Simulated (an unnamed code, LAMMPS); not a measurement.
# A frame of liquid Si from 1770 K, run at 300 K (96 atoms): a short ab initio trajectory

How do the atoms of a frame of liquid Si from 1770 K, run at 300 K (96 atoms) move, and what local order do they keep?

Method: Kohn-Sham DFT, PBE, PAW (set soft_2), plane waves, in the unnamed code.

## Step 1: Set-up

The cell holds 96 atoms: 96 Si. Cell: a = 12.032 Å, b = 12.032 Å, c = 12.032 Å, α = 90.0°, β = 90.0°, γ = 90.0°. 96 atoms (96 Si) placed at random at 2.57 g/cm³, melted at 2500 K for 20 ps at fixed volume with the modified Tersoff potential (Kumagai, Izumi, Hara and Sakai, Comput. Mater. Sci. 39, 457 (2007)). Snapshot at the end of a hold of 20 ps at 1770 K and fixed volume.

Limits known from the start: The network of bonds at the start is that of the classical potential that made the cell. The cell was made at 1770 K but the dynamics is set to 300 K: the trajectory isn't one at 1770 K. The Brillouin zone is sampled at Γ only, in a cell whose shortest periodic width is 12 Å.

## Step 2: Making the structure

A classical potential makes the cell.

This step: classical MD, modified Tersoff potential (Kumagai, Izumi, Hara and Sakai, Comput. Mater. Sci. 39, 457 (2007)) (LAMMPS 22 Jul 2025 - Update 4).

File in.lmp:

```
# melt-quench of Si96
units metal
atom_style atomic
boundary p p p
region box block 0 12.0324 0 12.0324 0 12.0324
create_box 1 box
mass 1 28.0850   # Si
create_atoms 1 random 96 782260 NULL overlap 1.89 maxtry 2000
pair_style tersoff/mod
pair_coeff * * Si.tersoff.mod Si
neigh_modify delay 0 every 1 check yes
thermo_style custom step time temp pe press density
thermo_modify norm yes
timestep 0.001
thermo 100
min_style cg
minimize 1e-4 1e-4 200 2000
reset_timestep 0
velocity all create 2500 782261 mom yes dist gaussian
fix lim all nve/limit 0.05
fix lan all langevin 2500 2500 0.1 782262 zero yes
thermo 500
run 1000 post no
unfix lim
unfix lan
thermo 3333
fix md all nvt temp 2500 2500 0.1
run 20000 post no
unfix md
thermo 3333
fix md all nvt temp 2500 1770 0.1
run 10000 post no
unfix md
compute msd all msd com yes
thermo 5000
fix md all nvt temp 1770 1770 0.1
run 20000 post no
print "== T1770: mean square displacement over the hold $(c_msd[4]:%.2f) A^2"
unfix md
uncompute msd
write_dump all custom T1770.dump id type xs ys zs modify sort id
```

On the command line:

```sh
$ lmp -in in.lmp -log none -nocite
```

Numbers of over 12 decimals in the logs are rounded to 6 here.

Output:

```text
LAMMPS (22 Jul 2025 - Update 4)
Created orthogonal box = (0 0 0) to (12.0324 12.0324 12.0324)
Created 96 atoms
   Step          Time           Temp          PotEng         Press         Density
         0   0              0             -2.5707534      355334.64      2.5700285
        63   0.063          0             -4.24539        9245.9861      2.5700285
Minimization stats:
  Stopping criterion = energy tolerance
  Energy initial, next-to-last, final =
     -2.57075344730399  -4.24498424090247  -4.24538996561991
  Force two-norm initial, final = 95.808722 0.7860758
  Iterations, force evaluations = 63 88
   Step          Time           Temp          PotEng         Press         Density
         0   0              2500          -4.24539        28069.061      2.5700285
       500   0.5            2772.9501     -3.8525341     -928.96786      2.5700285
      1000   1              2397.6556     -3.869445       15745.278      2.5700285
   Step          Time           Temp          PotEng         Press         Density
      1000   1              2397.6556     -3.869445       15745.278      2.5700285
      3333   3.333          2532.3424     -3.9196491     -4064.9263      2.5700285
      6666   6.666          2851.7233     -3.8805122      29196.088      2.5700285
      9999   9.999          2337.2173     -3.8540764      16632.886      2.5700285
     13332   13.332         2656.9754     -3.8309824      12978.855      2.5700285
     16665   16.665         2322.1785     -3.8552198      8492.0721      2.5700285
     19998   19.998         2417.9566     -3.8982529      8989.4855      2.5700285
[... 1 line left out ...]
   Step          Time           Temp          PotEng         Press         Density
[... 5 lines left out ...]
   Step          Time           Temp          PotEng         Press         Density
[... 2 lines left out ...]
     40000   40             1961.0351     -4.0214826      6483.6342      2.5700285
     45000   45             1645.9171     -4.0208788     -9889.4426      2.5700285
     50000   50             1949.7788     -4.0128008      7939.4831      2.5700285
     51000   51             1746.6699     -4.0030241     -16514.229      2.5700285
== T1770: mean square displacement over the hold 89.83 A^2
```

## Step 3: Single point at the start

The forces at the start show how far the geometry lies from a minimum of this functional.

File input.yaml:

```yaml
crystal:
  lattice:
    - [12.0324, 0.0, 0.0]
    - [0.0, 12.0324, 0.0]
    - [0.0, 0.0, 12.0324]
  atoms:
    - { symbol: Si, position: [0.75065, 0.13959, 0.77112] }
    - { symbol: Si, position: [0.88281, 0.73485, 0.70473] }
    - { symbol: Si, position: [0.82458, 0.13377, 0.56713] }
    - { symbol: Si, position: [0.48465, 0.42494, 0.83454] }
    - { symbol: Si, position: [0.66126, 0.00768, 0.57248] }
    - { symbol: Si, position: [0.1625, 0.37775, 0.9759] }
    - { symbol: Si, position: [0.4157, 0.40863, 0.15721] }
    - { symbol: Si, position: [0.94146, 0.16924, 0.86894] }
    - { symbol: Si, position: [0.87933, 0.79045, 0.91182] }
    - { symbol: Si, position: [0.47222, 0.70753, 0.3204] }
    - { symbol: Si, position: [0.07775, 0.84916, 0.98424] }
    - { symbol: Si, position: [0.89076, 0.60689, 0.40247] }
    - { symbol: Si, position: [0.08027, 0.12339, 0.15464] }
    - { symbol: Si, position: [0.25525, 0.71166, 0.13852] }
    - { symbol: Si, position: [0.01387, 0.55627, 0.15976] }
    - { symbol: Si, position: [0.91437, 0.88478, 0.11188] }
    - { symbol: Si, position: [0.42539, 0.04253, 0.78485] }
    - { symbol: Si, position: [0.44841, 0.14653, 0.58347] }
    - { symbol: Si, position: [0.5148, 0.10624, 0.39179] }
    - { symbol: Si, position: [0.57186, 0.01522, 0.21594] }
    - { symbol: Si, position: [0.24363, 0.52806, 0.15881] }
    - { symbol: Si, position: [0.79686, 0.76454, 0.21044] }
    - { symbol: Si, position: [0.9872, 0.21504, 0.68617] }
    - { symbol: Si, position: [0.77108, 0.85488, 0.45682] }
    - { symbol: Si, position: [0.93287, 0.78511, 0.35088] }
    - { symbol: Si, position: [0.69949, 0.42295, 0.97119] }
    - { symbol: Si, position: [0.48756, 0.37403, 0.6573] }
    - { symbol: Si, position: [0.8809, 0.34365, 0.97257] }
    - { symbol: Si, position: [0.09387, 0.92684, 0.62982] }
    - { symbol: Si, position: [0.37093, 0.9718, 0.96047] }
    - { symbol: Si, position: [0.83662, 0.1011, 0.32535] }
    - { symbol: Si, position: [0.65886, 0.30846, 0.80337] }
    - { symbol: Si, position: [0.74608, 0.94144, 0.26855] }
    - { symbol: Si, position: [0.71731, 0.92664, 0.92485] }
    - { symbol: Si, position: [0.05252, 0.33623, 0.25903] }
    - { symbol: Si, position: [0.00059, 0.0889, 0.45347] }
    - { symbol: Si, position: [0.57718, 0.20667, 0.16436] }
    - { symbol: Si, position: [0.65388, 0.45459, 0.49982] }
    - { symbol: Si, position: [0.48889, 0.59357, 0.14448] }
    - { symbol: Si, position: [0.66836, 0.18642, 0.00368] }
    - { symbol: Si, position: [0.32129, 0.82484, 0.27311] }
    - { symbol: Si, position: [0.21567, 0.3067, 0.15519] }
    - { symbol: Si, position: [0.35928, 0.93352, 0.51432] }
    - { symbol: Si, position: [0.77146, 0.6451, 0.54826] }
    - { symbol: Si, position: [0.67121, 0.22373, 0.43126] }
    - { symbol: Si, position: [0.73833, 0.32307, 0.25854] }
    - { symbol: Si, position: [0.53136, 0.67276, 0.51943] }
    - { symbol: Si, position: [0.0146, 0.96626, 0.28598] }
    - { symbol: Si, position: [0.74242, 0.61554, 0.97662] }
    - { symbol: Si, position: [0.55935, 0.89447, 0.42327] }
    - { symbol: Si, position: [0.04784, 0.3835, 0.78933] }
    - { symbol: Si, position: [0.06617, 0.05083, 0.95003] }
    - { symbol: Si, position: [0.79732, 0.55602, 0.15876] }
    - { symbol: Si, position: [0.72354, 0.30377, 0.60552] }
    - { symbol: Si, position: [0.87977, 0.22742, 0.1527] }
    - { symbol: Si, position: [0.05356, 0.66645, 0.84148] }
    - { symbol: Si, position: [0.7387, 0.50072, 0.33966] }
    - { symbol: Si, position: [0.35649, 0.8771, 0.69828] }
    - { symbol: Si, position: [0.07783, 0.26915, 0.45054] }
    - { symbol: Si, position: [0.74024, 0.61347, 0.77974] }
    - { symbol: Si, position: [0.38488, 0.17685, 0.09448] }
    - { symbol: Si, position: [0.63799, 0.98206, 0.75968] }
    - { symbol: Si, position: [0.15596, 0.74495, 0.57791] }
    - { symbol: Si, position: [0.34972, 0.28046, 0.87794] }
    - { symbol: Si, position: [0.29291, 0.24444, 0.47599] }
    - { symbol: Si, position: [0.32659, 0.46308, 0.96365] }
    - { symbol: Si, position: [0.37937, 0.51706, 0.34345] }
    - { symbol: Si, position: [0.40656, 0.22963, 0.28234] }
    - { symbol: Si, position: [0.06542, 0.74613, 0.15425] }
    - { symbol: Si, position: [0.02071, 0.50702, 0.9672] }
    - { symbol: Si, position: [0.20429, 0.47167, 0.66825] }
    - { symbol: Si, position: [0.36922, 0.00561, 0.19605] }
    - { symbol: Si, position: [0.39758, 0.54416, 0.58234] }
    - { symbol: Si, position: [0.62311, 0.43678, 0.14433] }
    - { symbol: Si, position: [0.14887, 0.51964, 0.34492] }
    - { symbol: Si, position: [0.90463, 0.91955, 0.59288] }
    - { symbol: Si, position: [0.51076, 0.18165, 0.90051] }
    - { symbol: Si, position: [0.157, 0.75769, 0.36396] }
    [... 12 atom lines left out ...]
    - { symbol: Si, position: [0.23059, 0.1008, 0.30201] }
    - { symbol: Si, position: [0.84271, 0.42621, 0.76204] }
    - { symbol: Si, position: [0.05525, 0.60297, 0.66123] }
    - { symbol: Si, position: [0.20904, 0.02984, 0.78681] }
    - { symbol: Si, position: [0.48955, 0.36224, 0.4137] }
    - { symbol: Si, position: [0.29654, 0.28654, 0.68113] }
kpoints:
  mp_grid: { grid: [1, 1, 1] }
hamiltonian:
  xc: pbe
scf:
  occupations: { method: gaussian, width: 0.05 }
output:
  forces: true
```

On the command line:

```sh
$ dft run input.yaml --threads 4 --pin off --max-ram 8192MiB --backend cpu --events-out ev --progress --plain --runs-dir out
```

Output:

```text
Engine: dft, aarch64-unknown-linux-gnu
Pseudopotentials: kind: paw
Pseudopotential: Si, paw, valence charge 4, recommended cutoff 420 eV (normal), Si.paw
Functional definition: PBE
  parameter kappa = 0.804
  parameter beta = 0.066725
  exchange = pbe_x(kappa = kappa, mu = beta*pi^2/3)
  correlation = pbe_c(beta = beta)
Crystal: 96 atoms, lattice volume = 1742.035 Å³
Basis set: ecut = 420 eV, 34049 PW (Γ), exchange–correlation on 162×162×162 points (8 copies of the dense FFT grid, shifted against one another)
Bands: 288, of which v1, the nominal top of the filled ones, is band 192 counted from 1 (191 counted from 0)
Symmetry: 1 space group operations
Space group: P1 (ITA 1), of the structure as read, at distance tolerance 1.2e-4 Å
k-points: 1
Non-local potential: Si, projectors of the file, l = 0: 2, l = 1: 2, l = 2: 2
PAW form: soft (Blöchl's): semilocal exchange-correlation on the pseudo side does not see the compensation charge
PAW one-centre angular grid: Si, 110 points (default); XC on 64 Gauss nodes
Initial density: superposition of atomic densities (neutral atoms: chi_scale 0, normalization atom), corrected by the library's trained network
Initial wavefunctions: pseudopotential atomic-orbital guess
Functional: x = pbe(κ = 0.804, μ = 0.219515), c = pbe(β = 0.066725)
SCF iter   1: F=—  HF=-60985.682542 eV  |F-HF|=—  |Δ(HF+E_count)|=         —  Δρ=5.10e-3  dr2=1.72e0  ethr=1.77e-3  ⟨swp⟩=6.0  Hψ=1355  notcnv=0  defer=42
preconditioner: auto → Kerker (q_TF=auto, 2.120 Å⁻¹)  [metal: Δε(μ)=0.091 eV  Ē_g=7.460 eV  σ=0.050 eV  W_gap=0.50  n_scr=256 (ndim 8)  ℏωp=17.4 eV  f_vac=0.000  D(μ)=57.99/eV (n_scr^D=460)]
SCF iter   2: F=—  HF=-60985.521837 eV  |F-HF|=—  |Δ(HF+E_count)|=   1.61e-1  Δρ=2.86e-3  dr2=4.40e-1  ethr=4.47e-4  ⟨swp⟩=1.0  Hψ=332  notcnv=0  defer=47
SCF iter   3: F=—  HF=-60985.463898 eV  |F-HF|=—  |Δ(HF+E_count)|=   5.79e-2  Δρ=4.80e-4  dr2=8.20e-3  ethr=1.14e-4  ⟨swp⟩=3.0  Hψ=414  notcnv=0  defer=47
SCF iter   4: F=—  HF=-60985.463885 eV  |F-HF|=—  |Δ(HF+E_count)|=   1.32e-5  Δρ=1.51e-4  dr2=1.37e-3  ethr=2.13e-6  ⟨swp⟩=2.0  Hψ=394  notcnv=0  defer=47
SCF iter   5: F=—  HF=-60985.463986 eV  |F-HF|=—  |Δ(HF+E_count)|=   1.01e-4  Δρ=5.40e-5  dr2=1.88e-4  ethr=3.57e-7  ⟨swp⟩=3.0  Hψ=411  notcnv=0  defer=47
SCF iter   6: F=—  HF=-60985.464041 eV  |F-HF|=—  |Δ(HF+E_count)|=   5.53e-5  Δρ=2.00e-5  dr2=2.99e-5  ethr=4.89e-8  ⟨swp⟩=3.0  Hψ=450  notcnv=0  defer=47
SCF iter   7: F=—  HF=-60985.464593 eV  |F-HF|=—  |Δ(HF+E_count)|=   5.52e-4  Δρ=7.98e-6  dr2=3.50e-6  ethr=7.78e-9  ⟨swp⟩=2.0  Hψ=409  notcnv=0  defer=81
SCF iter   8: F=—  HF=-60985.464594 eV  |F-HF|=—  |Δ(HF+E_count)|=   1.20e-6  Δρ=2.66e-6  dr2=4.47e-7  ethr=9.12e-10  ⟨swp⟩=2.0  Hψ=324  notcnv=0  defer=81
SCF iter   9: F=-60985.464594 eV  HF=-60985.464595 eV  |F-HF|=1.37e-8  |Δ(HF+E_count)|=   1.34e-7  Δρ=9.40e-7  dr2=5.24e-8  ethr=2.60e-11  ⟨swp⟩=4.0  Hψ=872  notcnv=0
SCF 1 converged in 9 iterations: F = -60985.464594 eV  dr2 = 5.24e-8
  greatest PAW one-centre occupation: 0.686 electrons in one spin orbital (limit 2), on the Si atom at site 60 (counted from 0), in its partial waves of l = 0
SCF converged after 9 iterations
Free energy (F): -60985.464594 eV
Harris-Foulkes:  -60985.464595 eV  (|F-HF|=1.37e-8)
Internal energy: -60985.385015 eV  (E = F + TS)
E sigma→0 (E₀):  -60985.424805 eV
Entropy (-TS):   -0.079580 eV (-0.829 meV/atom)
Fermi energy:    7.561027 eV
--- Per-component energies (eV) ---
  E_band       = 868.885416
  E_kinetic    = 3836.722305
  E_local      = -2111.675973  (includes V_loc(G=0)·N_el)
  E_nonlocal   = 2474.140245
  E_hartree    = 682.117114
  E_xc         = -5304.318533
  E_vxc        = -4493.471392  (∫ρ·V_xc dr)
  E_paw        = -49187.606996  (= ΣΔE_a)
  E_vpaw       = -201.062675  (= ΣTr[D̂ρ^β])
  E_aug_tail   = 0.000652  (compensation charges beyond the density's cutoff)
  E_ewald      = -11374.763828
  E_smearing   = -0.079580  (= −TS)
  E_closure    = -0.000000  (closes the sum)
  Σ components = -60985.464594   (vs F -60985.464594, Δ=0.00e0)
--- Forces (eV/Å), atoms counted from 1 ---
  atom   1  Si     0.77485331     0.39478410    -0.11189442
  atom   2  Si     0.10107858     0.01086779    -0.03682509
  atom   3  Si     0.16594855    -0.21598414     0.26561597
  atom   4  Si     0.62855155     1.25672097     2.14785112
  atom   5  Si     0.22352889    -0.12907269    -1.13429150
  atom   6  Si    -0.88602013    -1.20816585    -0.74789441
  atom   7  Si    -0.44428632    -0.30311224    -0.00461688
  atom   8  Si    -0.75850930     0.99744499     0.18941604
  atom   9  Si    -0.39680165    -1.08201544     0.09183970
  atom  10  Si     0.20523343    -0.83501496     0.38133719
  atom  11  Si     0.09194704     0.09890147    -1.07088170
  atom  12  Si     0.22940849    -0.81713170     0.07136540
  atom  13  Si    -0.35607137     0.07499746     0.30881200
  atom  14  Si     0.67043429     1.20289275    -1.28009556
[...]
atom  95  Si    -0.25245101     0.02824281     0.30347910
  atom  96  Si     0.44940947     0.47747582     0.52273532
  max |Σ_I F_I| component: 3.08e-5 eV/Å
```

It took 22 s on 4 threads of Arm Neoverse N1, shared host; peak memory 1.7 GiB; 83 s of CPU time.

Reading the cycles: dr2 is the Hartree energy of the density residual (eV), the measure of convergence; HF is the Harris–Foulkes estimate of the energy, which meets the free energy F at convergence.

Read from the output:

```yaml
free_energy: -60985.4646 eV
free_energy_per_atom: -635.2653 eV/atom
scf_cycles: 9
r_m_s_force_component: 0.7668 eV/Å
longest_force: 3.416 eV/Å
fermi_energy: 7.561 eV
```

The r.m.s. force component of 0.77 eV/Å sets the starting point.

Neighbours are counted within 3.02 Å (Si-Si).

Length of the force by element and coordination:

```csv
element,coordination,atoms,mean length of the force (eV/Å),spread,least,most
Si,all,96,1.19,0.591,0.108,3.42
Si,4,12,1.24,0.480,0.338,1.91
Si,5,25,1.23,0.463,0.537,2.21
Si,6,35,1.15,0.622,0.108,2.99
Si,7,13,1.23,0.805,0.396,3.42
Si,8,9,1.01,0.541,0.380,1.97
Si,9,2,1.57,0.201,1.37,1.77
```

(Part 1 of 3 ends here.)

[Logs are printed without paths, hosts, clocks, repeated set-up lines and the standing remarks that a program may print on its own settings, such as how far it seeks lower states.]

[Hosts, paths, dates, database ids (printed as entryN), source tags and the programs' standing remarks are cut or masked in the printed files.]
